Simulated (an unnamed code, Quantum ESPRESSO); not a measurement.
**BaTe (Fm-3m): what goes wrong in a phonon run**

Wanted: the program's answer to mistakes in the inputs for BaTe (Fm-3m).

Method: DFT PBE, scalar-relativistic, plane waves, SG15 norm-conserving pseudopotentials, in Quantum ESPRESSO 7.5.

This is a report of a sequence of runs, with most program output left out.

The database entry behind the starting cell differs from later determinations by our own check (about 2.5 % short), so it need not match the best structure at ambient conditions.

## 1. Starting point

It takes space group Fm-3m (No. 225, cubic). The conventional cell has a = 7.061 Å, b = 7.061 Å, c = 7.061 Å, α = 90.00°, β = 90.00°, γ = 90.00°. Ba has 6 Te at 3.53 Å nearest. Te has 6 Ba at 3.53 Å nearest. Farther neighbours and most contacts between anions are not listed.

## 2. Ground state

The response is built on this ground state, so it is converged far tighter than an energy would need. With a gap, occupations are fixed, which also allows the response to an electric field.

File scf.in:

```
 &control
    calculation='scf',
    prefix='x',
    outdir='./tmp',
    pseudo_dir='./pseudo',
    tprnfor=.true.,
    tstress=.true.,
 /
 &system
    ibrav=2,
    celldm(1)=13.34421366,
    nat=2,
    ntyp=2,
    ecutwfc=60.0,
    occupations='fixed',
    nbnd=15,
 /
 &electrons
    conv_thr=1.0d-12,
    mixing_beta=0.7,
    electron_maxstep=100,
 /
ATOMIC_SPECIES
 Ba    137.3270  Ba.upf
 Te    127.6000  Te.upf
ATOMIC_POSITIONS crystal
 Ba     0.000000000   0.000000000   0.000000000
 Te     0.500000000   0.500000000   0.500000000
K_POINTS automatic
 6 6 6 0 0 0
```

On the command line:

```
OMP_NUM_THREADS=1 mpirun -n 2 pw.x -nk 2 -in scf.in > scf.out
```

Elapsed: 34 s, on 2 MPI ranks of Arm Neoverse N1, shared host; 58 s of CPU time.

Read from the output:

* volume per atom: 44.01 Å³
* pressure: 0.019 GPa
* gap on the k-mesh: 1.652 eV

The cell stands at 0.019 GPa, close enough for phonons.

## 3. Linear response at Γ

At q = 0 one unit cell holds all displacements; symmetry groups them into irreducible representations that are solved one by one. The response to a field gives ε∞ and the Born charges, which polar modes need.

File ph.in:

```
phonons
 &inputph
    prefix='x',
    outdir='./tmp',
    fildyn='g.dyn',
    tr2_ph=1.0d-18,
    epsil=.true.,
 /
0.000000000 0.000000000 0.000000000
```

On the command line:

```
OMP_NUM_THREADS=1 mpirun -n 2 ph.x -nk 2 -in ph.in > ph.out
```

Run time: 12 min. Hardware: 2 MPI ranks.

This step gave:

- miss of the charge sum rule: 0.01986 e
- largest acoustic frequency at the zone centre before the sum rule: -9.82 cm⁻¹
- highest optical zone-centre mode (no LO-TO term): 87.73 cm⁻¹
- lowest optical zone-centre mode: 87.73 cm⁻¹
- mean high-frequency dielectric constant: 5.983
- largest Born charge in size (third of the trace): 2.610 e

Born charge (rows field, columns displacement), before the sum rule (e), principal values of the symmetric part by kind of site:

| atom | atoms with these values | low | middle | high | mean |
| --- | --- | --- | --- | --- | --- |
| Ba1 | 1 | 2.59 | 2.59 | 2.59 | 2.59 |
| Te2 | 1 | -2.61 | -2.61 | -2.61 | -2.61 |

In full for Ba1:

```
2.59 0.00 0.00
0.00 2.59 0.00
0.00 0.00 2.59
```

High-frequency dielectric tensor:

```
5.98 0.00 0.00
0.00 5.98 0.00
0.00 0.00 5.98
```

The acoustic modes at Γ come out as far as 9.8 cm⁻¹ from zero, where they should vanish, a small numerical error; the Born charges miss their sum rule by 0.020 e, which is good.

## 4. Self-consistent run for the response: a cutoff typed in eV

A fault is put into the input on purpose.

scf.in, as its differences from that of step 2:

```diff
@@ -13,3 +13,3 @@
     ntyp=2,
-    ecutwfc=60.0,
+    ecutwfc=816,
     occupations='fixed',
@@ -18,5 +18,5 @@
  &electrons
-    conv_thr=1.0d-12,
+    conv_thr=1.0d-10,
     mixing_beta=0.7,
-    electron_maxstep=100,
+    electron_maxstep=60,
  /
```

On the command line:

```
OMP_NUM_THREADS=1 mpirun -n 2 pw.x -nk 2 -in scf.in > scf.out
```

Run time: 90 s. Hardware: 2 MPI ranks.

The run was cut off at its time limit.

The fault: a cutoff typed in eV.

pw.x reads Rydberg, so the basis is 13.6 times higher in energy and about 50 times larger than meant.

## 5. Linear response at Γ: too few response iterations

It starts from a fresh copy of the ground state of step 2.

File ph.in:

```
phonons
 &inputph
    prefix='x',
    outdir='./tmp',
    fildyn='b.dyn',
    tr2_ph=1.0d-18,
    epsil=.true.,
    niter_ph=3,
 /
0.000000000 0.000000000 0.000000000
```

On the command line:

```
OMP_NUM_THREADS=1 mpirun -n 2 ph.x -nk 2 -in ph.in > ph.out
```

Elapsed: 1.8 min, on 2 MPI ranks.

The run ended with an error.

The fault: too few response iterations.

The loop was cut before tr2_ph was met; niter_ph has to be raised, or the run recovered.

## 6. What came out

```yaml
a_cutoff_typed_in_ev_pw_x: cut off at the time limit
too_few_response_iterations_ph_x: stopped with an error
```

With too few response iterations the run ends without a converged result. With a cutoff typed in eV the run met its time limit without a result.

[Host names and launcher messages were left out of these logs when they were recorded.]

[Logs are printed without paths, hosts, clocks, repeated set-up lines and the standing remarks that a program may print on its own settings, such as how far it seeks lower states.]

[Hosts, paths, dates, database ids (printed as entryN), source tags and the programs' standing remarks are cut or masked in the printed files.]
